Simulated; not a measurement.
**V_Cs (−1) in a 54-atom cell of CsBr (Pm-3m)**

Aim: the structure, spin and electronic states of V_Cs in CsBr (Pm-3m) with charge −1. The model is a cell of 54 host atoms with 1 Cs taken out.

Main program and level: unnamed code; plane-wave PAW DFT, PBEsol; relaxation and single points of a defect supercell at fixed charge in a uniform background.

### Step 1. The structure

The cell holds 53 atoms: 26 Cs and 27 Br. Its edges and angles: a = 12.728 Å, b = 12.728 Å, c = 12.728 Å, α = 90.0°, β = 90.0°, γ = 90.0°. It derives from CsBr (space group Pm-3m). Nearest the centre at fractional (0.667, 0.667, 0.667): Br28 at 3.67 Å, Br30 at 3.67 Å, Br46 at 3.67 Å, Br34 at 3.67 Å, Br36 at 3.67 Å, Br48 at 3.67 Å, Br52 at 3.67 Å, Br53 at 3.67 Å. The cell carries charge −1.

Screening for the image-charge correction: ε∞ = 2.98, ε0 = 12.13, from a response run on this crystal (DFPT, PBEsol) at that run's own cell.

The cell's shortest repeat is 12.7 Å.

### Step 2. Relaxation, PBEsol

Each atom starts 0.05 Å or so off its site in a random direction: a symmetric start keeps its symmetry, and would miss off-centre moves and Jahn–Teller distortions. Forces are taken at one point at (¼, ¼, ¼). The cell holds 1 electron more than the neutral one, with a uniform background that keeps it neutral on the whole.

qm1.relax/input.yaml reads:

```yaml
crystal:
  lattice:
    - [12.72793179, 0.0, 0.0]
    - [0.0, 12.72793179, 0.0]
    - [0.0, 0.0, 12.72793179]
  atoms:
    - { symbol: Cs, position: [0.0, 0.0, 0.0] }
    - { symbol: Br, position: [0.16666667, 0.16666667, 0.16666667] }
    - { symbol: Cs, position: [0.0, 0.0, 0.33333333] }
    - { symbol: Br, position: [0.16666667, 0.16666667, 0.5] }
    - { symbol: Cs, position: [0.0, 0.0, 0.66666667] }
    - { symbol: Br, position: [0.16666667, 0.16666667, 0.83333333] }
    - { symbol: Cs, position: [0.0, 0.33333333, 0.0] }
    - { symbol: Br, position: [0.16666667, 0.5, 0.16666667] }
    - { symbol: Cs, position: [0.0, 0.33333333, 0.33333333] }
    - { symbol: Br, position: [0.16666667, 0.5, 0.5] }
    - { symbol: Cs, position: [0.0, 0.33333333, 0.66666667] }
    - { symbol: Br, position: [0.16666667, 0.5, 0.83333333] }
    - { symbol: Cs, position: [0.0, 0.66666667, 0.0] }
    - { symbol: Br, position: [0.16666667, 0.83333333, 0.16666667] }
    - { symbol: Cs, position: [0.0, 0.66666667, 0.33333333] }
    - { symbol: Br, position: [0.16666667, 0.83333333, 0.5] }
    - { symbol: Cs, position: [0.0, 0.66666667, 0.66666667] }
    - { symbol: Br, position: [0.16666667, 0.83333333, 0.83333333] }
    - { symbol: Cs, position: [0.33333333, 0.0, 0.0] }
    - { symbol: Br, position: [0.5, 0.16666667, 0.16666667] }
    - { symbol: Cs, position: [0.33333333, 0.0, 0.33333333] }
    - { symbol: Br, position: [0.5, 0.16666667, 0.5] }
    - { symbol: Cs, position: [0.33333333, 0.0, 0.66666667] }
    - { symbol: Br, position: [0.5, 0.16666667, 0.83333333] }
    - { symbol: Cs, position: [0.33333333, 0.33333333, 0.0] }
    - { symbol: Br, position: [0.5, 0.5, 0.16666667] }
    - { symbol: Cs, position: [0.33333333, 0.33333333, 0.33333333] }
    - { symbol: Br, position: [0.5, 0.5, 0.5] }
    - { symbol: Cs, position: [0.33333333, 0.33333333, 0.66666667] }
    - { symbol: Br, position: [0.5, 0.5, 0.83333333] }
    - { symbol: Cs, position: [0.33333333, 0.66666667, 0.0] }
    - { symbol: Br, position: [0.5, 0.83333333, 0.16666667] }
    - { symbol: Cs, position: [0.33333333, 0.66666667, 0.33333333] }
    - { symbol: Br, position: [0.5, 0.83333333, 0.5] }
    - { symbol: Cs, position: [0.33333333, 0.66666667, 0.66666667] }
    - { symbol: Br, position: [0.5, 0.83333333, 0.83333333] }
    - { symbol: Cs, position: [0.66666667, 0.0, 0.0] }
    - { symbol: Br, position: [0.83333333, 0.16666667, 0.16666667] }
    - { symbol: Cs, position: [0.66666667, 0.0, 0.33333333] }
    - { symbol: Br, position: [0.83333333, 0.16666667, 0.5] }
    - { symbol: Cs, position: [0.66666667, 0.0, 0.66666667] }
    - { symbol: Br, position: [0.83333333, 0.16666667, 0.83333333] }
    - { symbol: Cs, position: [0.66666667, 0.33333333, 0.0] }
    - { symbol: Br, position: [0.83333333, 0.5, 0.16666667] }
    - { symbol: Cs, position: [0.66666667, 0.33333333, 0.33333333] }
    - { symbol: Br, position: [0.83333333, 0.5, 0.5] }
    - { symbol: Cs, position: [0.66666667, 0.33333333, 0.66666667] }
    - { symbol: Br, position: [0.83333333, 0.5, 0.83333333] }
    - { symbol: Cs, position: [0.66666667, 0.66666667, 0.0] }
    - { symbol: Br, position: [0.83333333, 0.83333333, 0.16666667] }
    - { symbol: Cs, position: [0.66666667, 0.66666667, 0.33333333] }
    - { symbol: Br, position: [0.83333333, 0.83333333, 0.5] }
    - { symbol: Br, position: [0.83333333, 0.83333333, 0.83333333] }
  host:
    repeats: [3, 3, 3]
    atoms:
      - { symbol: Cs, position: [0.0, 0.0, 0.0] }
      - { symbol: Br, position: [0.5, 0.5, 0.5] }
total_charge: -1
basis:
  ecutwfc: 420
  xc_grid: 2
hamiltonian:
  xc: pbesol
  pseudopotentials: { kind: paw, paw: { folder: soft_1 }, xc_functional: pbe }
kpoints:
  mp_grid: { grid: [1, 1, 1], shift: [0.25, 0.25, 0.25] }
scf:
  occupations: { method: fixed }
  max_iter: 100
output:
  forces: true
  charged_corrections:
    epsilon: 2.98
    static_epsilon: 12.13
    defect_position: [0.666667, 0.666667, 0.666667]
relax:
  f_tol: 0.02
  max_steps: 80
  random_displacement: { amplitude: 0.05, seed: 3957 }
checkpoint:
  write: "../qm1.relax.run"
  compress: false
  write_wavefunctions: true
  write_every: 100000
```

The run is started by

```
> dft run input.yaml --threads 4 --pin off --max-ram 15073MiB --backend cpu --events-out ev --progress --plain --runs-dir out
```

Numbers of over 12 decimals in the logs are rounded to 6 here.

The log of the run:

```text
[... repeated set-up lines and file paths are left out, and long positions are rounded to six places ...]
Engine: dft, aarch64-unknown-linux-gnu
Pseudopotentials: kind: paw
Pseudopotential: Cs, paw, valence charge 9, recommended cutoff 420 eV (normal), soft_1/Cs.paw
Pseudopotential: Br, paw, valence charge 7, recommended cutoff 420 eV (normal), soft_1/Br.paw
Functional definition: PBEsol
  exchange = pbesol_x
  correlation = pbesol_c
Crystal: 53 atoms, lattice volume = 2061.928 Å³
Basis set: ecut = 420 eV, 40339 PW (Γ), exchange–correlation on 180×180×180 points (8 copies of the dense FFT grid, shifted against one another)
Bands: 265, of which v1, the nominal top of the filled ones, is band 212 counted from 1 (211 counted from 0)
Symmetry: 1 space group operations
k-points: 1
Non-local potential: Cs, projectors of the file, l = 0: 3, l = 1: 2, l = 2: 2, l = 3: 2
Non-local potential: Br, projectors of the file, l = 0: 2, l = 1: 2, l = 2: 2
PAW form: soft (Blöchl's): semilocal exchange-correlation on the pseudo side does not see the compensation charge
PAW frozen core: Cs, regenerated for the run's functional, and the local potential with it (the file was generated under x = pbe(κ = 0.804, μ = 0.219515), c = pbe(β = 0.066725))
PAW frozen core: Br, regenerated for the run's functional, and the local potential with it (the file was generated under x = pbe(κ = 0.804, μ = 0.219515), c = pbe(β = 0.066725))
PAW one-centre angular grid: Cs, 194 points (default); XC on 64 Gauss nodes
PAW one-centre angular grid: Br, 110 points (default); XC on 64 Gauss nodes
Initial density: superposition of atomic densities (chi_scale 0.1, normalization cell, long waves kept (reshape's long-wave potential 0.21 eV rms))
Initial wavefunctions: pseudopotential atomic-orbital guess
Functional: x = pbesol(κ = 0.804, μ = 0.123457), c = pbesol(β = 0.046)
SCF iter   1: F=—  HF=-219221.125005 eV  |F-HF|=—  |Δ(HF+E_count)|=         —  Δρ=2.89e-2  dr2=3.71e1  ethr=3.10e-3  ⟨swp⟩=8.0  Hψ=777  notcnv=0  defer=50
preconditioner: auto → Resta (q_TF=auto, 2.096 Å⁻¹)  ε∞=3.1  [insulator: Δε(μ)=3.387 eV  Ē_g=10.912 eV  n_scr=340 (ndim 8)  ℏωp=15.8 eV  f_vac=0.009  ε∞_Penn≈3.1]
SCF iter   2: F=—  HF=-219209.057683 eV  |F-HF|=—  |Δ(HF+E_count)|=    1.21e1  Δρ=9.31e-3  dr2=4.04e0  ethr=3.10e-3  ⟨swp⟩=4.0  Hψ=620  notcnv=0  defer=52
SCF iter   3: F=—  HF=-219207.510240 eV  |F-HF|=—  |Δ(HF+E_count)|=    1.55e0  Δρ=2.90e-3  dr2=3.21e-1  ethr=9.53e-4  ⟨swp⟩=11.0  Hψ=670  notcnv=0  defer=51
SCF iter   4: F=—  HF=-219207.460077 eV  |F-HF|=—  |Δ(HF+E_count)|=   5.02e-2  Δρ=7.54e-4  dr2=1.85e-2  ethr=7.58e-5  ⟨swp⟩=4.0  Hψ=447  notcnv=0  defer=51
SCF iter   5: F=—  HF=-219207.466611 eV  |F-HF|=—  |Δ(HF+E_count)|=   6.53e-3  Δρ=2.00e-4  dr2=1.78e-3  ethr=4.37e-6  ⟨swp⟩=5.0  Hψ=389  notcnv=0  defer=52
SCF iter   6: F=—  HF=-219207.468404 eV  |F-HF|=—  |Δ(HF+E_count)|=   1.79e-3  Δρ=5.33e-5  dr2=1.66e-4  ethr=4.19e-7  ⟨swp⟩=2.0  Hψ=449  notcnv=0  defer=51
SCF iter   7: F=—  HF=-219207.468894 eV  |F-HF|=—  |Δ(HF+E_count)|=   4.89e-4  Δρ=1.77e-5  dr2=1.97e-5  ethr=3.92e-8  ⟨swp⟩=3.0  Hψ=385  notcnv=0  defer=51
SCF iter   8: F=-219207.468954 eV  HF=-219207.468953 eV  |F-HF|=1.85e-6  |Δ(HF+E_count)|=   5.90e-5  Δρ=4.35e-6  dr2=7.11e-7  ethr=2.36e-9  ⟨swp⟩=4.0  Hψ=807  notcnv=0
SCF 1 converged in 8 iterations: F = -219207.468954 eV  dr2 = 7.11e-7
  greatest PAW one-centre occupation: 0.927 electrons in one spin orbital (limit 2), on the Cs atom at site 42 (counted from 0), in its partial waves of l = 0
relax step   1: F+E_penalty+E_count = -219207.46895437 eV  Δ(F+E_penalty+E_count) = +0.000e0 eV  max|allowed force component| = 3.489e-1 eV/Å  Δτ_max = 0.0000 Å  (8 SCF iters, dr2 threshold 1.00e-5 eV, accepted)
[... the SCF cycles and remarks between the steps are left out from here to the last step ...]
relax step   2: F+E_penalty+E_count = -219207.81607858 eV  Δ(F+E_penalty+E_count) = -3.471e-1 eV  max|allowed force component| = 1.544e-1 eV/Å  Δτ_max = 0.1209 Å  (5 SCF iters, dr2 threshold 7.61e-6 eV, accepted)
relax step   3: F+E_penalty+E_count = -219207.89560634 eV  Δ(F+E_penalty+E_count) = -7.953e-2 eV  max|allowed force component| = 3.071e-2 eV/Å  Δτ_max = 0.1062 Å  (6 SCF iters, dr2 threshold 1.49e-6 eV, accepted)
SCF iter   1: F=—  HF=-219207.900007 eV  |F-HF|=—  |Δ(HF+E_count)|=         —  Δρ=2.64e-4  dr2=4.48e-3  ethr=1.27e-5  ⟨swp⟩=5.0  Hψ=484  notcnv=0  defer=50
SCF iter   2: F=—  HF=-219207.898824 eV  |F-HF|=—  |Δ(HF+E_count)|=   1.18e-3  Δρ=1.09e-4  dr2=7.12e-4  ethr=1.06e-6  ⟨swp⟩=2.0  Hψ=346  notcnv=0  defer=50
SCF iter   3: F=—  HF=-219207.898630 eV  |F-HF|=—  |Δ(HF+E_count)|=   1.94e-4  Δρ=2.33e-5  dr2=1.77e-5  ethr=1.68e-7  ⟨swp⟩=2.0  Hψ=370  notcnv=0  defer=50
SCF iter   4: F=—  HF=-219207.898123 eV  |F-HF|=—  |Δ(HF+E_count)|=   5.07e-4  Δρ=4.60e-6  dr2=8.98e-7  ethr=4.17e-9  ⟨swp⟩=2.0  Hψ=407  notcnv=0  defer=50
SCF iter   5: F=-219207.898124 eV  HF=-219207.898124 eV  |F-HF|=1.09e-7  |Δ(HF+E_count)|=   1.14e-6  Δρ=1.52e-6  dr2=9.69e-8  ethr=2.36e-11  ⟨swp⟩=4.0  Hψ=872  notcnv=0
SCF 4 converged in 5 iterations: F = -219207.898124 eV  dr2 = 9.69e-8
relax step   4: F+E_penalty+E_count = -219207.89812410 eV  Δ(F+E_penalty+E_count) = -2.518e-3 eV  max|allowed force component| = 4.196e-3 eV/Å  Δτ_max = 0.0243 Å  (5 SCF iters, accepted)
NSCF: frozen V_eff on 1 k-points
the search or the solves at the SCF's close seem to have found levels that the self-consistency loop had missed (the run counts 1). By its estimate they hold under 1e-12 electrons; where the run keeps them, the occupations were computed again with them
SCF converged after 5 iterations
Free energy (F): -219207.898124 eV
Harris-Foulkes:  -219207.898124 eV  (|F-HF|=1.09e-7)
Internal energy: -219207.898124 eV  (E = F + TS)
E sigma→0 (E₀):  -219207.898124 eV
Fermi energy:    2.992517 eV
--- Per-component energies (eV) ---
  E_band       = -1506.291165
  E_kinetic    = 7341.444697
  E_local      = -10613.821900  (includes V_loc(G=0)·N_el)
  E_nonlocal   = 2020.343945
  E_hartree    = 3336.936585
  E_xc         = -9930.501075
  E_vxc        = -6568.597475  (∫ρ·V_xc dr)
  E_paw        = -190668.995102  (= ΣΔE_a)
  E_vpaw       = -359.529259  (= ΣTr[D̂ρ^β])
  E_aug_tail   = -0.000125  (compensation charges beyond the density's cutoff)
  E_ewald      = -20699.544728
  E_core_change = 6.239578  (= ΣΔE_core)
  E_smearing   = -0.000000  (= −TS)
  E_closure    = -0.000000  (closes the sum)
  E_deformation_potential = -11.484491  (in the stress; not in F)
  Σ components = -219207.898124   (vs F -219207.898124, Δ=0.00e0)
--- Forces (eV/Å), atoms counted from 1 ---
  atom   1  Cs    -0.00044829    -0.00013480    -0.00019277
  atom   2  Br    -0.00008264    -0.00029375     0.00008401
  [... 25 atoms left out ...]
  atom  28  Br     0.00069906     0.00054447     0.00028386
  [... 1 atom left out ...]
  atom  30  Br    -0.00017002    -0.00019805    -0.00005308
  [... 3 atoms left out ...]
  atom  34  Br     0.00040765    -0.00016491     0.00059993
  atom  35  Cs     0.00419644    -0.00019042    -0.00001314
  atom  36  Br     0.00076313    -0.00039396    -0.00090569
  [... 9 atoms left out ...]
  atom  46  Br    -0.00023782     0.00024947     0.00018389
  atom  47  Cs    -0.00003437     0.00337503    -0.00045535
  atom  48  Br    -0.00050909     0.00062356    -0.00056737
  [... 3 atoms left out ...]
  atom  52  Br    -0.00002411    -0.00052921     0.00052467
  atom  53  Br    -0.00032649    -0.00055127    -0.00012518
  max |Σ_I F_I| component: 1.59e-5 eV/Å
--- Charged-cell corrections in eV (Makov–Payne, q = -1.000 e, ε = 12.130) ---
  F (periodic)     = -219207.898124  (uncorrected; the corrections below are reported, never added to it)
  E_corr1          = +0.132315  (monopole, q²α_M/2εL)
  F Makov-Payne    = -219207.765809  (F + E_corr1; no measured alignment; for a localised charge, not one spread in a band: unchecked)
  no potential alignment in this run, which stands beside a crystal: run the host's input off dft write-host-input, and read the two finished runs by dft place-levels (neither reads a slab, a wire or a sheet, whose cell leaves a vacuum)
--- Band table (eV) ---
  k-point 0: bands = ["-16.6908", "-16.6635", "-16.6634", "-16.6607", [... 257 left out ...] "9.9173", "9.9174", "9.9372", "9.9373"]
--- Relaxed structure (4 steps of the walk, 4 accepted, 0 SCFs on fresh bases) ---
  F+E_penalty+E_count = -219207.89812410 eV   max|allowed force component| = 4.196e-3 eV/Å
  atoms:
    - { symbol: Cs, position: [-0.000243, 1.6256912619862644e-5, 0.000106] }
    - { symbol: Br, position: [0.166087, 0.166380, 0.166479] }
    [... 25 atoms left out ...]
    - { symbol: Br, position: [0.493367, 0.493660, 0.493835] }
    [... 1 atom left out ...]
    - { symbol: Br, position: [0.493449, 0.493751, 0.839124] }
    [... 3 atoms left out ...]
    - { symbol: Br, position: [0.493414, 0.838990, 0.493825] }
    - { symbol: Cs, position: [0.348360, 0.666351, 0.666471] }
    - { symbol: Br, position: [0.493371, 0.839027, 0.839159] }
    [... 9 atoms left out ...]
    - { symbol: Br, position: [0.838716, 0.493709, 0.493860] }
    - { symbol: Cs, position: [0.666066, 0.348754, 0.666513] }
    - { symbol: Br, position: [0.838745, 0.493674, 0.839171] }
    [... 3 atoms left out ...]
    - { symbol: Br, position: [0.838719, 0.839028, 0.493783] }
    - { symbol: Br, position: [0.838718, 0.839019, 0.839092] }
```

The job ended after 1.7 min (4 threads of Arm Neoverse V1, shared host; peak memory 3 GiB; 6.7 min of CPU time).

Step by step:

| step | energy less that of the first step (eV) | largest force component (eV/Å) |
| --- | --- | --- |
| 1 | 0.0000 | 0.3489 |
| 2 | -0.3471 | 0.1544 |
| 3 | -0.4267 | 0.0307 |
| 4 | -0.4292 | 0.0042 |

The atoms that moved most (Å, from the sites as typed, ahead of the random displacement, the mean shift of all atoms taken out):

| atom | dx | dy | dz | length |
| --- | --- | --- | --- | --- |
| Cs51 | 0.000 | 0.000 | 0.201 | 0.201 |
| Cs47 | 0.000 | 0.200 | 0.001 | 0.200 |
| Cs17 | -0.200 | 0.000 | 0.000 | 0.200 |
| Cs49 | 0.000 | 0.000 | -0.199 | 0.199 |
| Cs41 | 0.000 | -0.199 | 0.000 | 0.199 |
| Cs35 | 0.199 | 0.000 | 0.000 | 0.199 |
| Br36 | -0.077 | 0.076 | 0.077 | 0.133 |
| Br48 | 0.076 | -0.076 | 0.077 | 0.133 |

The largest force component ends at 0.0042 eV/Å, within the tolerance of 0.02 eV/Å. The energy fell by 0.43 eV, counted from the randomly displaced start.

The atoms nearest to the centre after the run:

| atom | distance (Å) |
| --- | --- |
| Br53 | 3.798 |
| Br52 | 3.801 |
| Br48 | 3.803 |
| Br46 | 3.805 |
| Br36 | 3.808 |
| Br34 | 3.810 |
| Br30 | 3.811 |
| Br28 | 3.815 |

[end of part 1 of 2]

[Logs are printed without paths, hosts, clocks, repeated set-up lines and the standing remarks that a program may print on its own settings, such as how far it seeks lower states.]

[Hosts, paths, dates, database ids (printed as entryN), source tags and the programs' standing remarks are cut or masked in the printed files.]

[A defect's name tells the site on which it was built; relaxed atoms can leave that site.]

[For some hosts the program warned that the k-mesh of the response run may be too coarse for force constants and the static dielectric constant; such warnings are not shown here.]
